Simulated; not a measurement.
# NaTiS2 (P-3m1): how robust is the cRPA U?

What does U in NaTiS2 (P-3m1) depend on besides the window?

Calculated with an electronic-structure code; constrained RPA on LDA, plane waves, PAW.

**1. Starting point**

The structure is trigonal, space group P-3m1 (No. 164). The conventional cell has a = 3.557 Å, b = 3.557 Å, c = 6.721 Å, α = 90.00°, β = 90.00°, γ = 120.00°. Na has 6 S at 2.83 Å nearest. Ti has 6 S at 2.50 Å nearest. Nearest to S lie 3 Ti at 2.50 Å and 3 Na at 2.83 Å. Farther neighbours and most contacts between anions are not listed.

Structure file:

```cif
data_structure
_symmetry_space_group_name_H-M 'P-3m1'
_symmetry_Int_Tables_number 164
_cell_length_a 3.5574
_cell_length_b 3.5574
_cell_length_c 6.7208
_cell_angle_alpha 90.000
_cell_angle_beta 90.000
_cell_angle_gamma 120.000
_cell_volume 73.66
loop_
_atom_site_label
_atom_site_type_symbol
_atom_site_symmetry_multiplicity
_atom_site_Wyckoff_symbol
_atom_site_fract_x
_atom_site_fract_y
_atom_site_fract_z
_atom_site_occupancy
Na1 Na 1 b 0.00000 0.00000 0.50000 1
Ti1 Ti 1 a 0.00000 0.00000 0.00000 1
S1 S 2 d 0.33333 0.66667 0.21106 1
```

The cell and positions are those that the Materials Project relaxed with its own functionals (PBE, PBE+U or r2SCAN), kept fixed. The default PAW set here is soft_2. Its files were made with PBE.

**2. Base: Ti t2g, bands v1 to c2, 6×6×4 mesh, medium accuracy**

Constrained RPA screens the interaction with every transition except those inside the target bands, which a later many-body model would treat itself.

The input, input.yaml:

```yaml
crystal:
  lattice:
    - [-2.51544905, 2.51544907, 1.0e-08]
    - [2.51544905, -1.0e-08, -2.51544907]
    - [-3.88026561, -3.88026556, -3.88026556]
  atoms:
    - { symbol: Na, position: [0.0, 0.0, 0.5] }
    - { symbol: Ti, position: [0.0, 0.0, 0.0] }
    - { symbol: S, position: [0.66666667, 0.33333333, 0.78894246] }
    - { symbol: S, position: [0.33333333, 0.66666667, 0.21105754] }
kpoints:
  mp_grid: { grid: [12, 12, 4] }
hamiltonian:
  xc: lda
scf:
  occupations: { method: gaussian, width: 0.08 }
  n_extra_bands: 19
  max_iter: 150
output:
  crpa:
    kmesh: [6, 6, 4]
    target_bands: [v1, c2]
    projections: [{ species: Ti, l: d, shell: 3, orbitals: [dxz, dyz, dxy] }]
  local_orbitals:
    kmesh: [6, 6, 4]
    orbitals: [{ species: Ti, l: d, shell: 3, orbitals: [dxz, dyz, dxy] }]
    window: { bands: [v1, c2] }
    seedname: lo
```

Launch:

```bash
dft run input.yaml --threads 4 --pin off --max-ram 9216MiB --backend cpu --events-out ev --progress --plain --runs-dir out
```

Numbers of over 12 decimals in the logs are rounded to 6 here.

Log:

```text
scf.n_extra_bands = 19 over 17 filled bands (N_el = 33.0): the run solves 36 bands
Engine: dft, aarch64-unknown-linux-gnu
Pseudopotentials: kind: paw
Pseudopotential: Na, paw, valence charge 9, recommended cutoff 420 eV (normal), Na.paw
Pseudopotential: Ti, paw, valence charge 12, recommended cutoff 420 eV (normal), Ti.paw
Pseudopotential: S, paw, valence charge 6, recommended cutoff 420 eV (normal), S.paw
Functional definition: SPW92
  exchange = slater_x
  correlation = pw_c
Crystal: 4 atoms, lattice volume = 73.657 Å³
Basis set: ecut = 420 eV, 1445 PW (Γ)
Bands: 36, of which v1, the nominal top of the filled ones, is band 17 counted from 1 (16 counted from 0)
Symmetry: 12 space group operations
Space group: P-3m1 (ITA 164), of the structure as read, at distance tolerance 4.2e-5 Å
k-points: 69 of 576
Non-local potential: Na, projectors of the file, l = 0: 3, l = 1: 2, l = 2: 1
Non-local potential: Ti, projectors of the file, l = 0: 3, l = 1: 2, l = 2: 3, l = 3: 1
Non-local potential: S, projectors of the file, l = 0: 2, l = 1: 2, l = 2: 2
PAW form: soft (Blöchl's): semilocal exchange-correlation on the pseudo side does not see the compensation charge
PAW frozen core: Na, regenerated for the run's functional, and the local potential with it (the file was generated under x = pbe(κ = 0.804, μ = 0.219515), c = pbe(β = 0.066725))
PAW frozen core: Ti, regenerated for the run's functional, and the local potential with it (the file was generated under x = pbe(κ = 0.804, μ = 0.219515), c = pbe(β = 0.066725))
PAW frozen core: S, regenerated for the run's functional, and the local potential with it (the file was generated under x = pbe(κ = 0.804, μ = 0.219515), c = pbe(β = 0.066725))
PAW one-centre angular grid: Na, 110 points (default); XC on 64 Gauss nodes
PAW one-centre angular grid: Ti, 590 points (default); XC on 64 Gauss nodes
PAW one-centre angular grid: S, 110 points (default); XC on 64 Gauss nodes
Initial density: superposition of atomic densities (neutral atoms: chi_scale 0, normalization atom), corrected by the library's trained network
Initial wavefunctions: pseudopotential atomic-orbital guess
Functional: x = slater, c = lda
SCF iter   1: F=—  HF=-5661.673643 eV  |F-HF|=—  |Δ(HF+E_count)|=         —  Δρ=7.13e-3  dr2=3.46e-2  ethr=1.77e-3  ⟨swp⟩=5.2  Hψ=11362  notcnv=0  defer=445
preconditioner: auto → LDOS  [metal: Δε(μ)=0.013 eV  Ē_g=13.817 eV  σ=0.080 eV  W_gap=0.09  n_scr=22 (ndim 8)  ℏωp=17.8 eV  f_vac=0.012  D(μ)=3.31/eV (n_scr^D=36)  β→1.0]
SCF iter   2: F=—  HF=-5661.665702 eV  |F-HF|=—  |Δ(HF+E_count)|=   7.94e-3  Δρ=3.94e-3  dr2=5.14e-3  ethr=1.05e-4  ⟨swp⟩=2.0  Hψ=4467  notcnv=0  defer=844
[...]
SCF 1 converged in 8 iterations: F = -5661.662013 eV  dr2 = 1.71e-8
[...]
NSCF: frozen V_eff on 27 k-points
NSCF: frozen V_eff on 24 k-points
[...]
cRPA screening: q 1/144
cRPA screening: q 2/144
cRPA screening: q 4/144 (q-point 3)
cRPA screening: q 5/144
cRPA screening: q 11/144 (q-point 6)
cRPA screening: q 17/144 (q-point 7)
cRPA screening: q 23/144 (q-point 8)
cRPA screening: q 29/144 (q-point 9)
cRPA screening: q 35/144 (q-point 10)
cRPA screening: q 41/144 (q-point 11)
cRPA screening: q 47/144 (q-point 12)
[...]
cRPA screening: q 125/144 (q-point 36)
cRPA screening: q 137/144 (q-point 57)
cRPA screening: q 139/144 (q-point 58)
cRPA screening: q 143/144 (q-point 59)
SCF converged after 8 iterations
Free energy (F): -5661.662013 eV
Harris-Foulkes:  -5661.662013 eV  (|F-HF|=5.68e-9)
Internal energy: -5661.651472 eV  (E = F + TS)
E sigma→0 (E₀):  -5661.656743 eV
Entropy (-TS):   -0.010541 eV (-2.635 meV/atom)
Fermi energy:    8.076246 eV
--- Per-component energies (eV) ---
  E_band       = -397.702944
  E_kinetic    = 607.790291
  E_local      = -2571.858394  (includes V_loc(G=0)·N_el)
  E_nonlocal   = 186.376120
  E_hartree    = 975.104413
  E_xc         = -328.821755
  E_vxc        = -348.717180  (∫ρ·V_xc dr)
  E_paw        = -2380.438741  (= ΣΔE_a)
  E_vpaw       = -221.502529  (= ΣTr[D̂ρ^β])
  E_aug_tail   = 0.000095  (compensation charges beyond the density's cutoff)
  E_ewald      = -2150.576736
  E_core_change = 0.773235  (= ΣΔE_core)
  E_smearing   = -0.010541  (= −TS)
  E_closure    = 0.000000  (closes the sum)
  Σ components = -5661.662013   (vs F -5661.662013, Δ=0.00e0)
--- Band table (eV; the first three rows and the last of 69) ---
  k-point 0: bands = [... 13 lower, 5.9007, 6.8417, 6.8417, 8.0994, 8.0994, 8.1420, 10.5454, 10.5454, ... 15 higher]
  k-point 1: bands = [... 13 lower, 5.1747, 6.8082, 6.8082, 8.0994, 8.0994, 8.4736, 10.6047, 10.6047, ... 15 higher]
  k-point 2: bands = [... 13 lower, 4.6683, 6.7751, 6.7751, 8.0994, 8.0994, 8.6665, 10.6645, 10.6645, ... 15 higher]
  k-point 68: bands = [... 13 lower, 4.2341, 4.6873, 4.6873, 8.6183, 8.8681, 8.8681, 10.4075, 10.4075, ... 15 higher]
--- cRPA (band scheme, projected local orbitals): target bands 17..19 (1-based), 3 Wannier function(s), 6×6×4 mesh, 38 bands' worth read of 43 solved, ecut_chi 136.0 eV, v(q+G=0) probe_charge, pair densities all_electron ---
  bands read: the sum over 38 bands ends inside a degenerate multiplet in 3 slots, whose members it reads at an even weight; the widest, k=0: bands 38 to 39 (counted from 1) at 1/2 each
  χ-basis size per q: N_G = 246..276
  window electrons = 1.0000, filled by tetrahedron_uncorrected; constrained ε̄⁻¹(q = 0, 0) head = 0.137607; min gauge Gram eig = 0.6816
  Kanamori averages over each shell's own Wannier functions (sites counted from 0, functions from 1):
    Site 1, 3D, 3 of 5 d orbitals (Wannier functions 1, 2, 3; wannier90's mr 2, 3, 5):
      screened: U = 2.3997 eV, U' = 1.7239 eV, J = 0.3272 eV
      screened, to within: U = 4.3e-3 eV, U' = 4.3e-3 eV, J = 5.6e-4 eV
      bare: V = 13.1083 eV, V' = 12.1781 eV, J = 0.4448 eV
  Hermiticity witness max|P − P†| over intra, direct and exchange elements: 5.33e-15 eV (screened), 2.13e-24 eV (bare)
  Reality witness max|Im| over intra, direct and exchange elements: 1.01e-19 eV (screened), 6.66e-19 eV (bare)
```

The job ended after 3.3 min (4 threads of Arm Neoverse V2, shared host; peak memory 0.64 GiB; 13 min of CPU time).

In the SCF lines HF is the Harris–Foulkes energy and dr2 the Hartree energy of the density residual, in eV; the loop may stop once dr2 is under the threshold and the program's other checks hold. Hψ counts applications of the Hamiltonian.

Numbers from this step:

```yaml
u: 2.400 eV
u_prime_inter_orbital: 1.724 eV
j: 0.3272 eV
bare_v: 13.11 eV
bare_j: 0.4448 eV
stated_bound_on_u: 0.004203 eV
u_over_bare_v: 0.1831
electrons_in_the_window: 1.000
head_of_the_constrained_inverse_dielectric_matrix: 0.1376
least_eigenvalue_of_the_projection_s_overlap: 0.6816
target_functions: 3
bands_in_the_sums: 38
r_m_s_miss_of_the_model_bands: 0.01755 eV
width_of_the_target_bands: 1.835 eV
weight_of_the_projected_orbitals_in_the_window: 0.8718
```

On the Ti t2g shell, screening brings the on-site interaction from 13.1 eV down to U = 2.40 eV.

**3. Changed: 6×6×2 mesh**

input.yaml, the sections that differ from step 2:

```yaml
output:
  crpa:
    kmesh: [6, 6, 2]
    target_bands: [v1, c2]
    projections: [{ species: Ti, l: d, shell: 3, orbitals: [dxz, dyz, dxy] }]
# crystal, kpoints, hamiltonian, scf: as in step 2
```

Log:

```text
[...]
Crystal: 4 atoms, lattice volume = 73.657 Å³
Basis set: ecut = 420 eV, 1445 PW (Γ)
Bands: 36, of which v1, the nominal top of the filled ones, is band 17 counted from 1 (16 counted from 0)
Symmetry: 12 space group operations
[...]
k-points: 69 of 576
[...]
SCF iter   1: F=—  HF=-5661.673643 eV  |F-HF|=—  |Δ(HF+E_count)|=         —  Δρ=7.13e-3  dr2=3.46e-2  ethr=1.77e-3  ⟨swp⟩=5.2  Hψ=11362  notcnv=0  defer=445
[...]
SCF iter   8: F=-5661.662013 eV  HF=-5661.662013 eV  |F-HF|=5.68e-9  |Δ(HF+E_count)|=   4.85e-8  Δρ=4.04e-6  dr2=1.71e-8  ethr=3.03e-10  ⟨swp⟩=8.1  Hψ=10968  notcnv=0
SCF 1 converged in 8 iterations: F = -5661.662013 eV  dr2 = 1.71e-8
[...]
NSCF: frozen V_eff on 14 k-points
[...]
cRPA screening: q 1/72
cRPA screening: q 2/72
cRPA screening: q 3/72
cRPA screening: q 9/72 (q-point 4)
cRPA screening: q 15/72 (q-point 5)
[...]
SCF converged after 8 iterations
Free energy (F): -5661.662013 eV
[...]
Internal energy: -5661.651472 eV  (E = F + TS)
E sigma→0 (E₀):  -5661.656743 eV
Entropy (-TS):   -0.010541 eV (-2.635 meV/atom)
Fermi energy:    8.076246 eV
[...]
--- Band table (eV; the first three rows and the last of 69) ---
  k-point 0: bands = [... 13 lower, 5.9007, 6.8417, 6.8417, 8.0994, 8.0994, 8.1420, 10.5454, 10.5454, ... 15 higher]
  k-point 1: bands = [... 13 lower, 5.1747, 6.8082, 6.8082, 8.0994, 8.0994, 8.4736, 10.6047, 10.6047, ... 15 higher]
  k-point 2: bands = [... 13 lower, 4.6683, 6.7751, 6.7751, 8.0994, 8.0994, 8.6665, 10.6645, 10.6645, ... 15 higher]
  k-point 68: bands = [... 13 lower, 4.2341, 4.6873, 4.6873, 8.6183, 8.8681, 8.8681, 10.4075, 10.4075, ... 15 higher]
[...]
χ-basis size per q: N_G = 246..276
[...]
Site 1, 3D, 3 of 5 d orbitals (Wannier functions 1, 2, 3; wannier90's mr 2, 3, 5):
      screened: U = 2.3969 eV, U' = 1.7215 eV, J = 0.3270 eV
      screened, to within: U = 4.3e-3 eV, U' = 4.3e-3 eV, J = 5.6e-4 eV
      bare: V = 13.1177 eV, V' = 12.1884 eV, J = 0.4445 eV
[...]
```

Wall time 62 s (4 threads); peak memory 0.55 GiB.

This step gave:

```
U                                                 : 2.397 eV
U prime (inter-orbital)                           : 1.721 eV
J                                                 : 0.3270 eV
bare V                                            : 13.12 eV
bare J                                            : 0.4445 eV
stated bound on U                                 : 0.004209 eV
U over bare V                                     : 0.1827
electrons in the window                           : 1.000
head of the constrained inverse dielectric matrix : 0.1355
least eigenvalue of the projection's overlap      : 0.6816
target functions                                  : 3
bands in the sums                                 : 38
width of the target bands                         : 1.835 eV
weight of the projected orbitals in the window    : 0.8718
```

On the Ti t2g shell, screening brings the on-site interaction from 13.1 eV down to U = 2.40 eV.

**4. Changed: 3×3×2 mesh**

Edit input.yaml of step 3 so:

```diff
@@ -20,3 +20,3 @@
   crpa:
-    kmesh: [6, 6, 2]
+    kmesh: [3, 3, 2]
     target_bands: [v1, c2]
```

Log:

```text
[...]
Crystal: 4 atoms, lattice volume = 73.657 Å³
Basis set: ecut = 420 eV, 1445 PW (Γ)
Bands: 36, of which v1, the nominal top of the filled ones, is band 17 counted from 1 (16 counted from 0)
Symmetry: 12 space group operations
[...]
k-points: 69 of 576
[...]
k-point 68: bands = [... 13 lower, 4.2341, 4.6873, 4.6873, 8.6183, 8.8681, 8.8681, 10.4075, 10.4075, ... 15 higher]
[...]
χ-basis size per q: N_G = 246..276
[...]
Site 1, 3D, 3 of 5 d orbitals (Wannier functions 1, 2, 3; wannier90's mr 2, 3, 5):
      screened: U = 2.4267 eV, U' = 1.7371 eV, J = 0.3343 eV
      screened, to within: U = 4.7e-3 eV, U' = 4.7e-3 eV, J = 5.7e-4 eV
      bare: V = 13.3877 eV, V' = 12.4484 eV, J = 0.4516 eV
[...]
[key lines of the parts left out:]
SCF converged after 8 iterations
Free energy (F): -5661.662013 eV
Fermi energy:    8.076246 eV
```

The job ended after 10 s (4 threads; peak memory 0.48 GiB; 39 s of CPU time).

Numbers from this step:

- U: 2.427 eV
- U prime (inter-orbital): 1.737 eV
- J: 0.3343 eV
- bare V: 13.39 eV
- bare J: 0.4516 eV
- stated bound on U: 0.004656 eV
- U over bare V: 0.1813
- electrons in the window: 1.0000
- head of the constrained inverse dielectric matrix: 0.1104
- least eigenvalue of the projection's overlap: 0.7114
- target functions: 3
- bands in the sums: 38
- width of the target bands: 1.835 eV
- weight of the projected orbitals in the window: 0.8718

On the Ti t2g shell, screening brings the on-site interaction from 13.4 eV down to U = 2.43 eV.

**5. Changed: accuracy low**

Edit input.yaml of step 4 so:

```diff
@@ -20,4 +20,5 @@
   crpa:
-    kmesh: [3, 3, 2]
+    kmesh: [6, 6, 4]
     target_bands: [v1, c2]
     projections: [{ species: Ti, l: d, shell: 3, orbitals: [dxz, dyz, dxy] }]
+    accuracy: low
```

Log:

```text
[...]
Crystal: 4 atoms, lattice volume = 73.657 Å³
Basis set: ecut = 420 eV, 1445 PW (Γ)
Bands: 36, of which v1, the nominal top of the filled ones, is band 17 counted from 1 (16 counted from 0)
Symmetry: 12 space group operations
[...]
k-points: 69 of 576
[...]
k-point 68: bands = [... 13 lower, 4.2341, 4.6873, 4.6873, 8.6183, 8.8681, 8.8681, 10.4075, 10.4075, ... 15 higher]
[...]
χ-basis size per q: N_G = 246..276
[...]
Site 1, 3D, 3 of 5 d orbitals (Wannier functions 1, 2, 3; wannier90's mr 2, 3, 5):
      screened: U = 2.3843 eV, U' = 1.7112 eV, J = 0.3258 eV
      screened, to within: U = 5.3e-2 eV, U' = 5.3e-2 eV, J = 6.8e-3 eV
      bare: V = 13.1083 eV, V' = 12.1781 eV, J = 0.4448 eV
[...]
[key lines of the parts left out:]
SCF converged after 8 iterations
Free energy (F): -5661.662013 eV
Fermi energy:    8.076246 eV
```

Run time: 99 s. Hardware: 4 threads; peak memory 0.61 GiB.

This step gave:

- U: 2.384 eV
- U prime (inter-orbital): 1.711 eV
- J: 0.3258 eV
- bare V: 13.11 eV
- bare J: 0.4448 eV
- stated bound on U: 0.05249 eV
- U over bare V: 0.1819
- electrons in the window: 1.000
- head of the constrained inverse dielectric matrix: 0.1376
- least eigenvalue of the projection's overlap: 0.6816
- target functions: 3
- bands in the sums: 38
- width of the target bands: 1.835 eV
- weight of the projected orbitals in the window: 0.8718

On the Ti t2g shell, screening brings the on-site interaction from 13.1 eV down to U = 2.38 eV.

[end of part 1 of 2]

[Paths, hosts, dates, memory and timing lines, banners, echoed tables and standing remarks are left out of the program output.]

[Logs are printed without paths, hosts, clocks, repeated set-up lines and the standing remarks that a program may print on its own settings, such as how far it seeks lower states.]

[Runs of the session that timed out or met a known fault of the program may be left out.]

[Hosts, paths, dates, database ids (printed as entryN), source tags and the programs' standing remarks are cut or masked in the printed files.]
